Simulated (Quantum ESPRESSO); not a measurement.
# Monolayer T-CdCl2: surface electronic structure

Aim: the bands that angle-resolved photoemission would see on monolayer T-CdCl2, and the vacuum level. Spin–orbit coupling is left out of the bands unless a step names it.

Method: DFT, PBEsol, plane waves, ultrasoft GBRV pseudopotentials, scalar-relativistic, in Quantum ESPRESSO 7.5.

This is a report of a sequence of runs, with most program output left out.

## Step 1: The structure

The cell holds 3 atoms: 2 Cl and 1 Cd. Its edges and angles: a = 3.850 Å, b = 3.850 Å, c = 17.910 Å, α = 90.0°, β = 90.0°, γ = 120.0°. It derives from CdCl2. How the cell was made: sheets cut from a layered crystal; 1 sheet; biaxial strain (%): 0. Regions: L1, 1 atom (1 Cl); L2, 1 atom (1 Cd); L3, 1 atom (1 Cl). Vacuum lies along c.

## Step 2: Relaxing the atoms

Levels and vacuum steps follow bond lengths, so the atoms are relaxed first. A dispersion term is on.

Input file relax.in:

```
&control
  calculation = 'relax'
  prefix = 'pes'
  outdir = './tmp'
  pseudo_dir = './pp'
  tprnfor = .true.
  nstep = 45
  forc_conv_thr = 0.00117
/
&system
  ibrav = 0
  nat = 3
  ntyp = 2
  ecutwfc = 40.0
  ecutrho = 200.0
  occupations = 'smearing'
  nbnd = 21
  smearing = 'fd'
  degauss = 0.00147
  vdw_corr = 'dft-d3'
  dftd3_version = 4
/
&electrons
  conv_thr = 1.8e-08
  mixing_beta = 0.3
  electron_maxstep = 120
  mixing_mode = 'local-TF'
/
&ions
/
ATOMIC_SPECIES
Cl 35.4500 cl_pbesol_v1.4.uspp.F.UPF
Cd 112.4140 cd_pbesol_v1.uspp.F.UPF
CELL_PARAMETERS angstrom
 3.850000000 0.000000000 0.000000000
 -1.925000000 3.334197805 0.000000000
 0.000000000 0.000000000 17.910000000
ATOMIC_POSITIONS crystal
Cl 0.333333333 0.666666667 0.581239531
Cd 0.666666667 0.333333333 0.500000000
Cl 0.000000000 0.000000000 0.418760469
K_POINTS automatic
6 6 1 0 0 0
```

The run is started by

```bash
OMP_NUM_THREADS=1 mpirun -n 4 pw.x -nk 4 -in relax.in > relax.out
```

Wall time 2 min (4 MPI ranks of Intel Xeon at 2.70GHz, shared host); 7.8 min of CPU time.

The steps of the relaxation:

| step | energy less that of the first step (eV) | largest force (eV/Å) |
| --- | --- | --- |
| 1 | 0.0000 | 0.2444 |
| 2 | -0.0023 | 0.2166 |
| 3 | -0.0045 | 0.1850 |
| 4 | -0.0072 | 0.1374 |
| 5 | -0.0097 | 0.0647 |
| 6 | -0.0105 | 0.0009 |

The atoms that moved most (Å):

| atom | dx | dy | dz | length |
| --- | --- | --- | --- | --- |
| Cl1 | 0.000 | 0.000 | -0.042 | 0.042 |
| Cl3 | 0.000 | 0.000 | 0.042 | 0.042 |

Final coordinates:

```
CELL_PARAMETERS angstrom
3.85000 0.00000 0.00000
-1.92500 3.33420 0.00000
0.00000 0.00000 17.91000
ATOMIC_POSITIONS crystal
Cl 0.33333 0.66667 0.57887
Cd 0.66667 0.33333 0.50000
Cl 0.00000 0.00000 0.42113
```

This step gave:

```yaml
free_energy: -2464.7655 eV
fermi_energy: -2.381 eV
gap_on_the_k_mesh: 3.949 eV
```

The relaxation ends 3.5 meV an atom lower, with a largest force of 9.2e-4 eV/Å.

## Step 3: Self-consistent run

The self-consistent run comes first.

Input file scf.in:

```
&control
  calculation = 'scf'
  prefix = 'pes'
  outdir = './tmp'
  pseudo_dir = './pp'
  tprnfor = .true.
/
&system
  ibrav = 0
  nat = 3
  ntyp = 2
  ecutwfc = 40.0
  ecutrho = 200.0
  occupations = 'smearing'
  nbnd = 21
  smearing = 'fd'
  degauss = 0.00147
/
&electrons
  conv_thr = 1.8e-08
  mixing_beta = 0.3
  electron_maxstep = 120
  mixing_mode = 'local-TF'
/
ATOMIC_SPECIES
Cl 35.4500 cl_pbesol_v1.4.uspp.F.UPF
Cd 112.4140 cd_pbesol_v1.uspp.F.UPF
CELL_PARAMETERS angstrom
 3.850000200 0.000000000 0.000000000
 -1.925000100 3.334196430 0.000000000
 0.000000000 0.000000000 17.910000750
ATOMIC_POSITIONS crystal
Cl 0.333333330 0.666666670 0.578871320
Cd 0.666666670 0.333333330 0.500000000
Cl 0.000000000 0.000000000 0.421128680
K_POINTS automatic
12 12 1 0 0 0
```

The run is started by

```bash
OMP_NUM_THREADS=1 mpirun -n 4 pw.x -nk 4 -in scf.in > scf.out
```

Elapsed: 43 s, on 4 MPI ranks; 2.8 min of CPU time.

Numbers from this step:

| Item | Value |
| --- | --- |
| free energy | -2464.3842 eV |

## Step 4: Planar potential and vacuum level

pp.x writes the bare plus Hartree potential and average.x takes its planar mean, whose flat part in the vacuum is the vacuum level.

Input file pp.in:

```
&inputpp
  prefix = 'pes'
  outdir = './tmp'
  filplot = 'v.dat'
  plot_num = 11
/
```

Input file average.in:

```
1
v.dat
1.0
400
3
3.779
```

The run is started by

```bash
OMP_NUM_THREADS=1 pp.x -in pp.in > pp.out
OMP_NUM_THREADS=1 average.x < average.in > average.out
```

It took 4.5 s on 1 MPI rank.

Numbers from this step:

- ionisation potential, upper face: 7.944 eV
- upper vacuum level less the lowest empty level (Kohn–Sham affinity): 3.995 eV
- ionisation potential, lower face: 7.944 eV

From the valence-band maximum. Planar mean, electrostatic potential against z:

z (Å), planar mean, electrostatic potential (eV) and a bar from the least value:
```
        0       7.94 ##############################
        1       7.94 ##############################
        2       7.94 ##############################
        3       7.94 ##############################
        4       7.94 ##############################
        5       7.94 ##############################
        6       7.75 ##############################
        7       2.20 ################
        8      -2.68 #####
        9      -4.59 
       10      -3.91 ##
       11       3.68 ####################
       12       7.80 ##############################
       13       7.94 ##############################
       14       7.94 ##############################
       15       7.94 ##############################
       16       7.94 ##############################
       17       7.94 ##############################
```

## Step 5: Bands by layer

The bands are solved at chosen points on the fixed potential, and their plane-wave coefficients give each state's share by layer.

Input file bands.in:

```
&control
  calculation = 'bands'
  prefix = 'pes'
  outdir = './tmp'
  pseudo_dir = './pp'
  verbosity = 'high'
/
&system
  ibrav = 0
  nat = 3
  ntyp = 2
  ecutwfc = 40.0
  ecutrho = 200.0
  occupations = 'smearing'
  nbnd = 21
  smearing = 'fd'
  degauss = 0.00147
/
&electrons
  conv_thr = 1.8e-08
  mixing_beta = 0.3
  electron_maxstep = 120
  mixing_mode = 'local-TF'
  diago_full_acc = .true.
/
ATOMIC_SPECIES
Cl 35.4500 cl_pbesol_v1.4.uspp.F.UPF
Cd 112.4140 cd_pbesol_v1.uspp.F.UPF
CELL_PARAMETERS angstrom
 3.850000200 0.000000000 0.000000000
 -1.925000100 3.334196430 0.000000000
 0.000000000 0.000000000 17.910000750
ATOMIC_POSITIONS crystal
Cl 0.333333330 0.666666670 0.578871320
Cd 0.666666670 0.333333330 0.500000000
Cl 0.000000000 0.000000000 0.421128680
K_POINTS crystal
48
 0.33333333 0.33333333 0.00000000 1
 0.31666667 0.31666667 0.00000000 1
 0.30000000 0.30000000 0.00000000 1
 0.28333333 0.28333333 0.00000000 1
 0.26666667 0.26666667 0.00000000 1
 0.25000000 0.25000000 0.00000000 1
 ! [... 40 more points ...]
 0.36666667 0.26666667 0.00000000 1
 0.35000000 0.30000000 0.00000000 1
```

The run is started by

```bash
OMP_NUM_THREADS=1 mpirun -n 4 pw.x -nk 4 -in bands.in > bands.out
```

The job ended after 33 s (4 MPI ranks; 2.2 min of CPU time).

A(k,E), total over k along the path and E. Zero: valence-band maximum.

Values in eV⁻¹, 12 rows by 16 columns, each cell a mean:
```
0.60 0.68 0.75 0.81 0.70 0.25 0.17 0.18 0.47 0.80 0.82 0.81 0.79 0.81 0.75 0.61
0.06 0.06 0.07 0.10 0.29 0.77 0.83 0.83 0.54 0.16 0.12 0.15 0.18 0.13 0.07 0.06
0.04 0.04 0.04 0.05 0.06 0.10 0.16 0.13 0.08 0.05 0.05 0.05 0.05 0.05 0.04 0.04
0.04 0.04 0.05 0.05 0.06 0.07 0.09 0.08 0.07 0.06 0.05 0.05 0.05 0.05 0.05 0.04
0.09 0.09 0.09 0.10 0.12 0.14 0.16 0.15 0.13 0.11 0.11 0.11 0.11 0.10 0.09 0.09
0.59 0.64 0.66 0.65 0.79 1.15 1.48 1.32 0.96 0.87 0.91 1.00 1.04 0.90 0.69 0.59
1.44 1.47 1.81 2.24 2.66 3.18 3.03 3.13 3.00 2.37 1.66 1.31 1.21 1.30 1.41 1.44
1.47 1.56 1.68 1.83 1.45 0.63 0.44 0.50 0.97 1.56 1.71 1.67 1.67 1.68 1.61 1.48
1.57 1.41 1.03 0.69 0.78 0.84 0.86 0.85 0.82 0.74 0.97 1.09 1.04 1.10 1.34 1.56
0.95 0.92 0.84 0.63 0.36 0.23 0.21 0.22 0.28 0.49 0.77 0.94 1.03 1.00 0.96 0.95
0.20 0.17 0.13 0.10 0.08 0.08 0.10 0.09 0.08 0.09 0.13 0.17 0.18 0.18 0.18 0.20
0.64 0.48 0.33 0.24 0.21 0.23 0.39 0.30 0.21 0.22 0.37 0.60 0.71 0.67 0.55 0.65
```
Columns: k along the path (Å⁻¹) from 0 to 2.57; rows upwards: E (eV) from -5.65 to 5.41.

A(k,E), top over k along the path and E. Zero: valence-band maximum.

Ten even steps from '_' (0.01 eV⁻¹) to '@' (1.19 eV⁻¹), each cell a mean:
```
........::::::..__________________..........______....::....
______________..::..__________..::::................________
__________________..::......::..____________________________
______________________......________________________________
____________________________________________________________
____________________________________________________________
____________________________________________________________
____________________________________________________________
____________________________________________________________
____________________..........______________________________
::::::::::::::----==++######**++==================----::::::
++++++++****##%%@@@@@@@@@@@@@@@@%%**++++++==========++++++++
......::==++++++##@@@@%%####%%@@%%%%##==--::::::::::........
::--==------++##++::..........::==++==++****++++++++==----::
##**++==++++==::..______________..::----::......::::--==**##
--------::............::::::..........::----::::::::--------
........::::::::::::..........::::::::::::::::--::::::......
::::::::....__________________________....::::::::::::::::::
____________________________________________________________
____________________________________________________________
____________________________________________________________
____________________________________________________________
```
Columns: k along the path (Å⁻¹) from 0 to 2.57; rows upwards: E (eV) from -5.65 to 5.41.

A(k,E), middle over k along the path and E. Zero: valence-band maximum.

Ten even steps from '_' (0.01 eV⁻¹) to '@' (0.84 eV⁻¹), each cell a mean:
```
----==========::..________________..------::......--======--
__________....::==::__________::----::::----====--::..______
__________________::----::------..__________________________
______________________..::::..______________________________
____________________________________________________________
____________________________________________________________
____________________________________________________________
____________________________________________________________
____________________________________________________________
____________________________________________________________
......................::::::................................
----::::----------------------==----------::::::::::::::----
______....::::::--==------------------::::............______
........::::--==::..__________..::::::::------------::::....
============::..__________________..::::............::--====
----::::..........::::------::::........::::::....::::------
........::----------::::::::::------------::::::::::::......
------::::....______________________....::::----------------
____________________________________________________________
____________________________________________________________
........______________......__________......................
%%##++++==----::::::::++++++::::::::--==##%%@@@@@@@@%%##%%%%
```
Columns: k along the path (Å⁻¹) from 0 to 2.57; rows upwards: E (eV) from -5.65 to 5.41.

Peaks of A(k,E) at the labelled points: for each region the eleven nearest the zero at most, each over 6 % of that point's highest, and the highest may be left out; weight and spread sum the levels within three half widths or 0.3 eV, so near peaks share levels. Peaks of the spectral function, the first 40 of 41 rows:

| point | weight on | E (eV) | A (1/eV) | weight near the peak | rms spread of levels (eV) |
| --- | --- | --- | --- | --- | --- |
| K | total | -3.33 | 1.74 | 1 | 0 |
| K | total | -2.07 | 3.694 | 3 | 0.159 |
| K | total | -0.27 | 3.261 | 2 | 0 |
| K | total | 5.41 | 1.601 | 1 | 0 |
| K | top | -3.33 | 0.427 | 0.245 | 0 |
| K | top | -2.07 | 1.079 | 0.924 | 0.164 |
| K | top | -0.27 | 1.011 | 0.621 | 0 |
| K | top | 5.41 | 0.362 | 0.226 | 0 |
| K | middle | -3.33 | 0.402 | 0.227 | 0 |
| K | middle | -2.09 | 0.666 | 0.433 | 0.098 |
| K | middle | -0.27 | 0.41 | 0.249 | 0 |
| K | middle | 5.41 | 0.548 | 0.343 | 0 |
| Γ | total | -2.61 | 1.671 | 1 | 0 |
| Γ | total | -0.63 | 5.08 | 3 | 0.01 |
| Γ | total | -0.01 | 3.649 | 2 | 0 |
| Γ | total | 3.95 | 1.635 | 1 | 0 |
| Γ | top | -2.61 | 0.452 | 0.268 | 0 |
| Γ | top | -0.63 | 1.858 | 1.094 | 0.01 |
| Γ | top | -0.01 | 1.431 | 0.794 | 0 |
| Γ | top | 3.95 | 0.403 | 0.244 | 0 |
| Γ | middle | -2.61 | 0.493 | 0.3 | 0 |
| Γ | middle | -0.63 | 0.533 | 0.314 | 0.011 |
| Γ | middle | -0.01 | 0.324 | 0.17 | 0 |
| Γ | middle | 3.95 | 0.465 | 0.289 | 0 |
| M | total | -3.29 | 1.812 | 1 | 0 |
| M | total | -2.67 | 1.851 | 1 | 0 |
| M | total | -1.43 | 2.437 | 2 | 0.125 |
| M | total | -1.33 | 2.442 | 2 | 0.125 |
| M | total | -0.11 | 3.069 | 2 | 0.053 |
| M | total | 4.81 | 1.614 | 1 | 0 |
| M | top | -3.29 | 0.457 | 0.249 | 0 |
| M | top | -2.67 | 0.548 | 0.302 | 0 |
| M | top | -1.45 | 0.754 | 0.619 | 0.125 |
| M | top | -1.33 | 0.75 | 0.619 | 0.125 |
| M | top | -0.09 | 0.991 | 0.646 | 0.053 |
| M | top | 4.81 | 0.357 | 0.221 | 0 |
| M | middle | -3.29 | 0.429 | 0.241 | 0 |
| M | middle | -2.69 | 0.299 | 0.151 | 0 |
| M | middle | -1.29 | 0.344 | 0.263 | 0.123 |
| M | middle | -0.13 | 0.342 | 0.214 | 0.047 |

States with weight above 0.08 nearest the zero at K of the zone, within the window kept, -6.0 to 5.4 eV (levels that the program groups as degenerate share a row):

| E (eV) | weight, total | weight, top | weight, middle |
| --- | --- | --- | --- |
| -5.93 | 2.00 | 0.07 | 1.73 |
| -5.90 | 1.00 | 0.04 | 0.56 |
| -3.33 | 1.00 | 0.24 | 0.23 |
| -2.09 | 2.00 | 0.57 | 0.39 |
| -1.75 | 1.00 | 0.36 | 0.04 |
| -0.26 | 2.00 | 0.62 | 0.25 |
| 5.41 | 1.00 | 0.23 | 0.34 |

States with weight above 0.08 nearest the zero at Γ of the zone, within the window kept, -6.0 to 5.4 eV (levels that the program groups as degenerate share a row):

| E (eV) | weight, total | weight, top | weight, middle |
| --- | --- | --- | --- |
| -5.94 | 2.00 | 0.04 | 1.65 |
| -2.62 | 1.00 | 0.27 | 0.30 |
| -0.64 | 1.00 | 0.31 | 0.18 |
| -0.62 | 2.00 | 0.79 | 0.14 |
| 0.00 | 2.00 | 0.79 | 0.17 |
| 3.95 | 1.00 | 0.24 | 0.29 |

States with weight above 0.08 nearest the zero at M of the zone, within the window kept, -6.0 to 5.4 eV (levels that the program groups as degenerate share a row):

| E (eV) | weight, total | weight, top | weight, middle |
| --- | --- | --- | --- |
| -5.82 | 1.00 | 0.00 | 0.90 |
| -5.76 | 1.00 | 0.05 | 0.69 |
| -3.29 | 1.00 | 0.25 | 0.24 |
| -2.67 | 1.00 | 0.30 | 0.15 |
| -1.51 | 1.00 | 0.32 | 0.11 |
| -1.26 | 1.00 | 0.30 | 0.16 |
| -0.15 | 1.00 | 0.28 | 0.16 |
| -0.05 | 1.00 | 0.37 | 0.06 |
| 4.82 | 1.00 | 0.22 | 0.33 |

## Step 6: Results

| Property | Result |
| --- | --- |
| ionisation potential | 7.94 eV |
| electron affinity (Kohn–Sham) | 3.99 eV |

In words: The valence top of monolayer T-CdCl2 lies 7.94 eV below the vacuum and the lowest empty level 3.99 eV. The gap on the path is direct at Γ. The in-plane lattice is the parent's, not this functional's own, and band edges are sensitive to such strain. Spin–orbit coupling is left out, which matters for the heavy atoms here. The affinity uses the Kohn–Sham gap, which is too small, so the true affinity is lower and the true ionisation potential usually higher.

[Logs are printed without paths, hosts, clocks, repeated set-up lines and the standing remarks that a program may print on its own settings, such as how far it seeks lower states.]

[Hosts, paths, dates, database ids (printed as entryN), source tags and the programs' standing remarks are cut or masked in the printed files.]

[Maps of the electrostatic potential energy from the unnamed code leave out the sawtooth potential of an applied field or a dipole correction, so their vacuum need not be flat; work functions include it.]
